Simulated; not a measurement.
# Charge state +1 of V_S in MgSc2S4 (Fd-3m)

Aim: the structure, spin and electronic states of V_S in MgSc2S4 (Fd-3m) with charge +1. The model is a cell of 56 host atoms with 1 S taken out.

Program: an electronic-structure code. Level of theory: plane-wave PAW DFT, PBEsol; relaxation and single points of a defect supercell at fixed charge in a uniform background. Results are calculated unless marked as measured.

## 1. The structure

The cell holds 55 atoms: 8 Mg, 16 Sc and 31 S. Cell: a = 10.581 Å, b = 10.581 Å, c = 10.581 Å, α = 90.0°, β = 90.0°, γ = 90.0°. It derives from MgSc2S4 (space group Fd-3m). Nearest the centre at fractional (0.383, 0.617, 0.617): Mg6 at 2.44 Å, Sc12 at 2.56 Å, Sc13 at 2.56 Å, Sc18 at 2.56 Å, S54 at 3.50 Å, S39 at 3.50 Å, S40 at 3.50 Å, S47 at 3.74 Å. The cell carries charge +1.

Screening for the image-charge correction: ε∞ = 6.61, ε0 = 15.67, from a response run on this crystal (DFPT, PBEsol) at that run's own cell.

The cell's shortest repeat is 10.6 Å.

The run is spin-polarised, with the moment locked to 1 μB.

## 2. Relaxation, PBEsol

Each atom starts 0.05 Å or so off its site in a random direction: a symmetric start keeps its symmetry, and would miss off-centre moves and Jahn–Teller distortions. Forces are taken at one point at (¼, ¼, ¼). The cell holds 1 electron fewer than the neutral one, with a uniform background that keeps it neutral on the whole. The electron count is odd, so at least one spin is unpaired; this run locks the moment at 1 μB.

File qp1_M1.relax/input.yaml:

```yaml
crystal:
  lattice:
    - [10.58071308, 0.0, 0.0]
    - [0.0, 10.58071308, 0.0]
    - [0.0, 0.0, 10.58071308]
  atoms:
    - { symbol: Mg, position: [0.0, 0.0, 0.0] }
    - { symbol: Mg, position: [0.0, 0.5, 0.5] }
    - { symbol: Mg, position: [0.5, 0.0, 0.5] }
    - { symbol: Mg, position: [0.5, 0.5, 0.0] }
    - { symbol: Mg, position: [0.25, 0.25, 0.25] }
    - { symbol: Mg, position: [0.25, 0.75, 0.75] }
    - { symbol: Mg, position: [0.75, 0.25, 0.75] }
    - { symbol: Mg, position: [0.75, 0.75, 0.25] }
    - { symbol: Sc, position: [0.125, 0.125, 0.625] }
    - { symbol: Sc, position: [0.125, 0.625, 0.125] }
    - { symbol: Sc, position: [0.625, 0.125, 0.125] }
    - { symbol: Sc, position: [0.625, 0.625, 0.625] }
    - { symbol: Sc, position: [0.375, 0.375, 0.625] }
    - { symbol: Sc, position: [0.375, 0.875, 0.125] }
    - { symbol: Sc, position: [0.875, 0.375, 0.125] }
    - { symbol: Sc, position: [0.875, 0.875, 0.625] }
    - { symbol: Sc, position: [0.375, 0.125, 0.875] }
    - { symbol: Sc, position: [0.375, 0.625, 0.375] }
    - { symbol: Sc, position: [0.875, 0.125, 0.375] }
    - { symbol: Sc, position: [0.875, 0.625, 0.875] }
    - { symbol: Sc, position: [0.125, 0.375, 0.875] }
    - { symbol: Sc, position: [0.125, 0.875, 0.375] }
    - { symbol: Sc, position: [0.625, 0.375, 0.375] }
    - { symbol: Sc, position: [0.625, 0.875, 0.875] }
    - { symbol: S, position: [0.38308278, 0.11691722, 0.11691722] }
    - { symbol: S, position: [0.88308278, 0.11691722, 0.61691722] }
    - { symbol: S, position: [0.88308278, 0.61691722, 0.11691722] }
    - { symbol: S, position: [0.36691722, 0.36691722, 0.86691722] }
    - { symbol: S, position: [0.36691722, 0.86691722, 0.36691722] }
    - { symbol: S, position: [0.86691722, 0.36691722, 0.36691722] }
    - { symbol: S, position: [0.86691722, 0.86691722, 0.86691722] }
    - { symbol: S, position: [0.36691722, 0.13308278, 0.63308278] }
    - { symbol: S, position: [0.36691722, 0.63308278, 0.13308278] }
    - { symbol: S, position: [0.86691722, 0.13308278, 0.13308278] }
    - { symbol: S, position: [0.86691722, 0.63308278, 0.63308278] }
    - { symbol: S, position: [0.11691722, 0.11691722, 0.38308278] }
    - { symbol: S, position: [0.11691722, 0.61691722, 0.88308278] }
    - { symbol: S, position: [0.61691722, 0.11691722, 0.88308278] }
    - { symbol: S, position: [0.61691722, 0.61691722, 0.38308278] }
    - { symbol: S, position: [0.38308278, 0.38308278, 0.38308278] }
    - { symbol: S, position: [0.38308278, 0.88308278, 0.88308278] }
    - { symbol: S, position: [0.88308278, 0.38308278, 0.88308278] }
    - { symbol: S, position: [0.88308278, 0.88308278, 0.38308278] }
    - { symbol: S, position: [0.13308278, 0.36691722, 0.63308278] }
    - { symbol: S, position: [0.13308278, 0.86691722, 0.13308278] }
    - { symbol: S, position: [0.63308278, 0.36691722, 0.13308278] }
    - { symbol: S, position: [0.63308278, 0.86691722, 0.63308278] }
    - { symbol: S, position: [0.13308278, 0.13308278, 0.86691722] }
    - { symbol: S, position: [0.13308278, 0.63308278, 0.36691722] }
    - { symbol: S, position: [0.63308278, 0.13308278, 0.36691722] }
    - { symbol: S, position: [0.63308278, 0.63308278, 0.86691722] }
    - { symbol: S, position: [0.11691722, 0.38308278, 0.11691722] }
    - { symbol: S, position: [0.11691722, 0.88308278, 0.61691722] }
    - { symbol: S, position: [0.61691722, 0.38308278, 0.61691722] }
    - { symbol: S, position: [0.61691722, 0.88308278, 0.11691722] }
  host:
    repeats: [1, 1, 1]
    atoms:
      - { symbol: Mg, position: [0.0, 0.0, 0.0] }
      - { symbol: Mg, position: [0.0, 0.5, 0.5] }
      # ... 54 more atoms of the perfect host
total_charge: 1
basis:
  ecutwfc: 420
  xc_grid: 2
hamiltonian:
  xc: pbesol
kpoints:
  mp_grid: { grid: [1, 1, 1], shift: [0.25, 0.25, 0.25] }
magnetization:
  spin_polarized: true
  initial_magnetization: 1
  spin_locking: { lock_magnetization: hard }
scf:
  occupations: { method: fixed }
  max_iter: 60
output:
  forces: true
  charged_corrections:
    epsilon: 6.61
    static_epsilon: 15.67
    defect_position: [0.383083, 0.616917, 0.616917]
relax:
  f_tol: 0.02
  max_steps: 80
  random_displacement: { amplitude: 0.05, seed: 6361 }
checkpoint:
  write: "../qp1_M1.relax.run"
  compress: false
  write_wavefunctions: true
  write_every: 100000
```

Started as:

```sh
$ dft run input.yaml --threads 4 --pin off --max-ram 7536MiB --backend cpu --events-out ev --progress --plain --runs-dir out
```

Numbers of over 12 decimals in the logs are rounded to 6 here.

The program printed:

```text
[... repeated set-up lines and file paths are left out, and long positions are rounded to six places ...]
Engine: dft, aarch64-unknown-linux-gnu
Pseudopotentials: kind: paw
Pseudopotential: Mg, paw, valence charge 10, recommended cutoff 420 eV (normal), Mg.paw
Pseudopotential: Sc, paw, valence charge 11, recommended cutoff 420 eV (normal), Sc.paw
Pseudopotential: S, paw, valence charge 6, recommended cutoff 420 eV (normal), S.paw
Functional definition: PBEsol
  exchange = pbesol_x
  correlation = pbesol_c
Crystal: 55 atoms, lattice volume = 1184.527 Å³
Basis set: ecut = 420 eV, 23031 PW (Γ), exchange–correlation on 144×144×144 points (8 copies of the dense FFT grid, shifted against one another)
Bands: 276, of which v1, the nominal top of the filled ones, is band 221 counted from 1 (220 counted from 0)
Symmetry: 1 space group operations
k-points: 1
Non-local potential: Mg, projectors of the file, l = 0: 3, l = 1: 2, l = 2: 1
Non-local potential: Sc, projectors of the file, l = 0: 3, l = 1: 2, l = 2: 3, l = 3: 1
Non-local potential: S, projectors of the file, l = 0: 2, l = 1: 2, l = 2: 2
PAW form: soft (Blöchl's): semilocal exchange-correlation on the pseudo side does not see the compensation charge
PAW frozen core: Mg, regenerated for the run's functional, and the local potential with it (the file was generated under x = pbe(κ = 0.804, μ = 0.219515), c = pbe(β = 0.066725))
PAW frozen core: Sc, regenerated for the run's functional, and the local potential with it (the file was generated under x = pbe(κ = 0.804, μ = 0.219515), c = pbe(β = 0.066725))
PAW frozen core: S, regenerated for the run's functional, and the local potential with it (the file was generated under x = pbe(κ = 0.804, μ = 0.219515), c = pbe(β = 0.066725))
PAW one-centre angular grid: Mg, 110 points (default); XC on 64 Gauss nodes
PAW one-centre angular grid: Sc, 590 points (default); XC on 64 Gauss nodes
PAW one-centre angular grid: S, 110 points (default); XC on 64 Gauss nodes
Initial density: superposition of atomic densities (chi_scale 0.1, normalization cell, long waves kept (reshape's long-wave potential 0.15 eV rms))
Starting moments: Σ|m| = 1 μB on 55 of 55 sites
Initial wavefunctions: pseudopotential atomic-orbital guess
Functional: x = pbesol(κ = 0.804, μ = 0.123457), c = pbesol(β = 0.046)
SCF iter   1: F=—  HF=-76623.489312 eV  |F-HF|=—  |Δ(HF+E_count)|=         —  Δρ=2.06e-2 (↑2.05e-2 ↓2.06e-2)  dr2=4.48e1  dr2_m=4.44e-2  M=1.000 μB ∫|m|=1.009 μB  β_m=0.30  ethr=3.10e-3  ⟨swp⟩=3.0  Hψ=1676  notcnv=0  defer=100
preconditioner: auto → Resta (q_TF=auto, 2.314 Å⁻¹)  ε∞=7.1  [insulator: Δε(μ)=0.216 eV  Ē_g=6.889 eV  n_scr=250 (ndim 8)  ℏωp=17.0 eV  f_vac=0.000  ε∞_Penn≈7.1]
spin=Collinear: Resta preconditioning applied to the charge; magnetization (m = ρ↑ − ρ↓) channel mixes plain (no charge-response kernel on spin).
SCF iter   2: F=—  HF=-76617.836665 eV  |F-HF|=—  |Δ(HF+E_count)|=    5.65e0  Δρ=1.33e-2 (↑1.28e-2 ↓1.33e-2)  dr2=1.67e1  dr2_m=2.30e-2  M=1.000 μB ∫|m|=1.014 μB  β_m=0.51  ethr=3.10e-3  ⟨swp⟩=3.0  Hψ=673  notcnv=0  defer=104
SCF iter   3: F=—  HF=-76614.836328 eV  |F-HF|=—  |Δ(HF+E_count)|=    3.00e0  Δρ=4.64e-3 (↑4.47e-3 ↓4.64e-3)  dr2=1.76e0  dr2_m=2.88e-3  M=1.000 μB ∫|m|=1.037 μB  β_m=0.59  ethr=3.10e-3  ⟨swp⟩=3.0  Hψ=659  notcnv=0  defer=101
SCF iter   4: F=—  HF=-76614.679415 eV  |F-HF|=—  |Δ(HF+E_count)|=   1.57e-1  Δρ=1.56e-3 (↑1.56e-3 ↓1.52e-3)  dr2=1.60e-1  dr2_m=7.41e-4  M=1.000 μB ∫|m|=1.053 μB  β_m=0.79  ethr=4.00e-4  ⟨swp⟩=3.0  Hψ=720  notcnv=0  defer=106
SCF iter   5: F=—  HF=-76614.724558 eV  |F-HF|=—  |Δ(HF+E_count)|=   4.51e-2  Δρ=6.09e-4 (↑6.09e-4 ↓6.08e-4)  dr2=2.99e-2  dr2_m=2.07e-5  M=1.000 μB ∫|m|=1.051 μB  β_m=0.77  ethr=3.62e-5  ⟨swp⟩=4.0  Hψ=875  notcnv=0  defer=107
SCF iter   6: F=—  HF=-76614.731088 eV  |F-HF|=—  |Δ(HF+E_count)|=   6.53e-3  Δρ=2.36e-4 (↑2.36e-4 ↓2.28e-4)  dr2=3.47e-3  dr2_m=7.26e-6  M=1.000 μB ∫|m|=1.050 μB  β_m=0.88  ethr=6.78e-6  ⟨swp⟩=4.0  Hψ=888  notcnv=0  defer=107
SCF iter   7: F=—  HF=-76614.736478 eV  |F-HF|=—  |Δ(HF+E_count)|=   5.39e-3  Δρ=6.14e-5 (↑6.14e-5 ↓5.79e-5)  dr2=2.66e-4  dr2_m=1.84e-6  M=1.000 μB ∫|m|=1.048 μB  β_m=0.94  ethr=7.86e-7  ⟨swp⟩=2.5  Hψ=935  notcnv=0  defer=107
SCF iter   8: F=—  HF=-76614.736781 eV  |F-HF|=—  |Δ(HF+E_count)|=   3.03e-4  Δρ=2.63e-5 (↑2.63e-5 ↓2.55e-5)  dr2=4.90e-5  dr2_m=2.58e-7  M=1.000 μB ∫|m|=1.048 μB  β_m=0.87  ethr=6.04e-8  ⟨swp⟩=2.5  Hψ=878  notcnv=0  defer=107
SCF iter   9: F=-76614.736793 eV  HF=-76614.736793 eV  |F-HF|=1.78e-7  |Δ(HF+E_count)|=   1.22e-5  Δρ=8.13e-6 (↑8.13e-6 ↓7.72e-6)  dr2=4.33e-6  dr2_m=4.18e-8  M=1.000 μB ∫|m|=1.048 μB  ethr=2.27e-9  ⟨swp⟩=4.5  Hψ=1748  notcnv=0
SCF 1 converged in 9 iterations: F = -76614.736793 eV  dr2 = 4.33e-6
  greatest PAW one-centre occupation: 1.000 electrons in one spin orbital (limit 2), on the Mg atom at site 3 (counted from 0), in its partial waves of l = 0
relax step   1: F+E_penalty+E_count = -76614.73679293 eV  Δ(F+E_penalty+E_count) = +0.000e0 eV  max|allowed force component| = 1.022e0 eV/Å  Δτ_max = 0.0000 Å  (9 SCF iters, dr2 threshold 1.00e-5 eV, accepted)
[... the SCF cycles and remarks between the steps are left out from here to the last step ...]
relax step   2: F+E_penalty+E_count = -76615.37669408 eV  Δ(F+E_penalty+E_count) = -6.399e-1 eV  max|allowed force component| = 2.931e-1 eV/Å  Δτ_max = 0.1914 Å  (7 SCF iters, dr2 threshold 6.52e-5 eV, accepted)
relax step   3: F+E_penalty+E_count = -76615.49215665 eV  Δ(F+E_penalty+E_count) = -1.155e-1 eV  max|allowed force component| = 3.679e-2 eV/Å  Δτ_max = 0.0883 Å  (7 SCF iters, dr2 threshold 5.37e-6 eV, accepted)
SCF iter   1: F=—  HF=-76615.494832 eV  |F-HF|=—  |Δ(HF+E_count)|=         —  Δρ=3.13e-4 (↑2.92e-4 ↓3.13e-4)  dr2=3.41e-3  dr2_m=8.76e-6  M=1.000 μB ∫|m|=1.057 μB  β_m=0.30  ethr=8.39e-6  ⟨swp⟩=5.0  Hψ=1154  notcnv=0  defer=107
SCF iter   2: F=—  HF=-76615.494587 eV  |F-HF|=—  |Δ(HF+E_count)|=   2.45e-4  Δρ=2.23e-4 (↑2.08e-4 ↓2.23e-4)  dr2=1.49e-3  dr2_m=4.35e-6  M=1.000 μB ∫|m|=1.057 μB  β_m=0.61  ethr=7.73e-7  ⟨swp⟩=1.0  Hψ=590  notcnv=0  defer=105
SCF iter   3: F=—  HF=-76615.494513 eV  |F-HF|=—  |Δ(HF+E_count)|=   7.36e-5  Δρ=3.78e-5 (↑3.69e-5 ↓3.78e-5)  dr2=5.62e-5  dr2_m=7.53e-8  M=1.000 μB ∫|m|=1.057 μB  β_m=0.68  ethr=3.38e-7  ⟨swp⟩=2.0  Hψ=866  notcnv=0  defer=100
SCF iter   4: F=—  HF=-76615.495413 eV  |F-HF|=—  |Δ(HF+E_count)|=   9.00e-4  Δρ=9.81e-6 (↑9.81e-6 ↓9.74e-6)  dr2=7.70e-6  dr2_m=8.06e-9  M=1.000 μB ∫|m|=1.057 μB  β_m=0.81  ethr=1.28e-8  ⟨swp⟩=2.0  Hψ=886  notcnv=0  defer=98
SCF iter   5: F=—  HF=-76615.495416 eV  |F-HF|=—  |Δ(HF+E_count)|=   2.53e-6  Δρ=3.58e-6 (↑3.58e-6 ↓3.47e-6)  dr2=1.34e-6  dr2_m=8.98e-10  M=1.000 μB ∫|m|=1.057 μB  β_m=0.90  ethr=1.74e-9  ⟨swp⟩=2.0  Hψ=641  notcnv=0  defer=98
SCF iter   6: F=—  HF=-76615.495416 eV  |F-HF|=—  |Δ(HF+E_count)|=   4.07e-7  Δρ=1.98e-6 (↑1.98e-6 ↓1.83e-6)  dr2=3.64e-7  dr2_m=4.03e-10  M=1.000 μB ∫|m|=1.057 μB  β_m=0.85  ethr=3.04e-10  ⟨swp⟩=2.0  Hψ=876  notcnv=0  defer=98
SCF iter   7: F=-76615.495416 eV  HF=-76615.495416 eV  |F-HF|=1.57e-9  |Δ(HF+E_count)|=   1.33e-8  Δρ=6.27e-7 (↑6.17e-7 ↓6.27e-7)  dr2=3.33e-8  dr2_m=5.40e-11  M=1.000 μB ∫|m|=1.057 μB  ethr=2.27e-11  ⟨swp⟩=4.0  Hψ=1724  notcnv=0
SCF 4 converged in 7 iterations: F = -76615.495416 eV  dr2 = 3.33e-8
relax step   4: F+E_penalty+E_count = -76615.49541609 eV  Δ(F+E_penalty+E_count) = -3.259e-3 eV  max|allowed force component| = 1.971e-2 eV/Å  Δτ_max = 0.0162 Å  (7 SCF iters, accepted)
NSCF: frozen V_eff on 1 k-points
the band table was solved once a step of the walk had ended and its energy, with any forces and stress, was formed, with the checks that follow a solve (2357 applications of the Hamiltonian). They found nothing against the state; [...]
SCF converged after 7 iterations
Stability checked in part: among states of this total moment the steps that led to this state did not find it unstable. No probe was made; neither looks for a lower state of another moment (fixed_total_moment; see scf.lower_state_search)
Magnetization: 1.0000 μB (221.0000 up, 220.0000 down)
Absolute magnetization: 1.0570 μB (∫|ρ↑−ρ↓|, with the PAW one-centre terms)
Spin contamination: 0.0027 ħ² per cell (⟨S²⟩ above its minimum at these occupations)
Per-site moments (μB) at R_I (Å): [(0.000193757, 1.004757), (0.000581861, 1.002013), (0.000209105, 1.000639), [... 52 left out ...]
Free energy (F): -76615.495416 eV
Harris-Foulkes:  -76615.495416 eV  (|F-HF|=1.57e-9)
Internal energy: -76615.495416 eV  (E = F + TS)
E sigma→0 (E₀):  -76615.495416 eV
Fermi energy:    7.126521 (↑ 7.126521, ↓ 5.580149) eV
--- Per-component energies (eV) ---
  E_band       = -5898.283514
  E_kinetic    = 8120.893193
  E_local      = -33857.675904  (includes V_loc(G=0)·N_el)
  E_nonlocal   = 2945.303778
  E_hartree    = 12095.776522
  E_xc         = -4890.516698
  E_vxc        = -5099.432437  (∫ρ·V_xc dr)
  E_paw        = -35256.885513  (= ΣΔE_a)
  E_vpaw       = -2198.923464  (= ΣTr[D̂ρ^β])
  E_aug_tail   = 0.000190  (compensation charges beyond the density's cutoff)
  E_ewald      = -25776.846711
  E_core_change = 4.455727  (= ΣΔE_core)
  E_smearing   = -0.000000  (= −TS)
  E_closure    = -0.000000  (closes the sum)
  E_deformation_potential = 13.305847  (in the stress; not in F)
  Σ components = -76615.495416   (vs F -76615.495416, Δ=0.00e0)
--- Forces (eV/Å), atoms counted from 1 ---
  atom   1  Mg    -0.00007760    -0.00428790    -0.00705325
  atom   2  Mg    -0.01971145     0.00396054    -0.00337723
  [... 3 atoms left out ...]
  atom   6  Mg     0.00260284    -0.00565506    -0.00875439
  [... 5 atoms left out ...]
  atom  12  Sc    -0.01147282     0.01435767    -0.00483244
  atom  13  Sc    -0.00702892     0.00482333    -0.00510584
  [... 4 atoms left out ...]
  atom  18  Sc    -0.00586481     0.00516509     0.00667997
  [... 9 atoms left out ...]
  atom  28  S      0.00262076     0.00364739     0.00248163
  [... 10 atoms left out ...]
  atom  39  S      0.00421998    -0.00872273    -0.00246126
  atom  40  S      0.00354466    -0.00190575     0.00309021
  [... 3 atoms left out ...]
  atom  44  S      0.01053922    -0.00883707     0.00762199
  [... 4 atoms left out ...]
  atom  49  S      0.00499684     0.00091195    -0.00228407
  [... 4 atoms left out ...]
  atom  54  S      0.00683282    -0.00538970    -0.00252396
  [... 1 atom left out ...]
  max |Σ_I F_I| component: 1.67e-5 eV/Å
--- Charged-cell corrections in eV (Makov–Payne, q = +1.000 e, ε = 15.670) ---
  F (periodic)     = -76615.495416  (uncorrected; the corrections below are reported, never added to it)
  E_corr1          = +0.123209  (monopole, q²α_M/2εL)
  F Makov-Payne    = -76615.372207  (F + E_corr1; no measured alignment; for a localised charge, not one spread in a band: unchecked)
  no potential alignment in this run, which stands beside a crystal: run the host's input off dft write-host-input, and read the two finished runs by dft place-levels (neither reads a slab, a wire or a sheet, whose cell leaves a vacuum)
--- Band table (eV) ---
  k-point 0 ↑: bands = ["-69.0360", "-68.6073", "-68.6003", "-68.5997", [... 268 left out ...] "9.8664", "9.8820", "9.9068", "9.9509"]
  k-point 0 ↓: bands = ["-69.0161", "-68.6070", "-68.6002", "-68.5996", [... 268 left out ...] "9.8853", "9.8926", "9.9227", "9.9668"]
--- Relaxed structure (4 steps of the walk, 4 accepted, 0 SCFs on fresh bases) ---
  F+E_penalty+E_count = -76615.49541609 eV   max|allowed force component| = 1.971e-2 eV/Å
  atoms:
    - { symbol: Mg, position: [-0.001427, 0.000958, 0.001060] }
    - { symbol: Mg, position: [0.003648, 0.497012, 0.497100] }
    [... 3 atoms left out ...]
    - { symbol: Mg, position: [0.251701, 0.748407, 0.748653] }
    [... 5 atoms left out ...]
    - { symbol: Sc, position: [0.642338, 0.625678, 0.626367] }
    - { symbol: Sc, position: [0.373691, 0.355584, 0.625526] }
    [... 4 atoms left out ...]
    - { symbol: Sc, position: [0.373880, 0.625471, 0.355321] }
    [... 9 atoms left out ...]
    - { symbol: S, position: [0.365634, 0.367543, 0.863745] }
    [... 10 atoms left out ...]
    - { symbol: S, position: [0.611430, 0.619755, 0.388332] }
    - { symbol: S, position: [0.380026, 0.388433, 0.388326] }
    [... 3 atoms left out ...]
    - { symbol: S, position: [0.135622, 0.366206, 0.632796] }
    [... 4 atoms left out ...]
    - { symbol: S, position: [0.135846, 0.632835, 0.366331] }
    [... 4 atoms left out ...]
    - { symbol: S, position: [0.611394, 0.387896, 0.619751] }
    [... 1 atom left out ...]
```

It took 1.7 min on 4 threads of Arm Neoverse V2, shared host; peak memory 3.4 GiB; 6.6 min of CPU time.

The steps of the relaxation:

```
step  energy less that of the first step (eV)  largest force component (eV/Å)
   1                                   0.0000                          1.0215
   2                                  -0.6399                          0.2931
   3                                  -0.7554                          0.0368
   4                                  -0.7586                          0.0197
```

The atoms that moved most (Å, from the sites as typed, ahead of the random displacement, the mean shift of all atoms taken out):

```
atom      dx      dy      dz  length
Sc18  -0.009   0.007  -0.207   0.207
Sc13  -0.011  -0.204   0.007   0.204
Sc12   0.186   0.009   0.016   0.187
 S33   0.001   0.016  -0.096   0.097
 S32   0.002  -0.092   0.014   0.094
 S40  -0.029   0.059   0.057   0.087
 S39  -0.055   0.032   0.057   0.085
 S54  -0.055   0.053   0.031   0.083
```

The largest force component ends at 0.0197 eV/Å, within the tolerance of 0.02 eV/Å. The energy fell by 0.76 eV, counted from the randomly displaced start.

The atoms nearest to the centre after the run:

```
atom  distance (Å)
 Mg6         2.411
Sc12         2.746
Sc13         2.768
Sc18         2.771
 S39         3.419
 S40         3.420
 S54         3.422
 S28         3.717
 S29         3.718
 S47         3.719
 S51         3.721
 S49         3.728
 S44         3.731
```

(Continued in part 2 of 2.)

[Logs are printed without paths, hosts, clocks, repeated set-up lines and the standing remarks that a program may print on its own settings, such as how far it seeks lower states.]

[Hosts, paths, dates, database ids (printed as entryN), source tags and the programs' standing remarks are cut or masked in the printed files.]

[A defect's name tells the site on which it was built; relaxed atoms can leave that site.]

[For some hosts the program warned that the k-mesh of the response run may be too coarse for force constants and the static dielectric constant; such warnings are not shown here.]
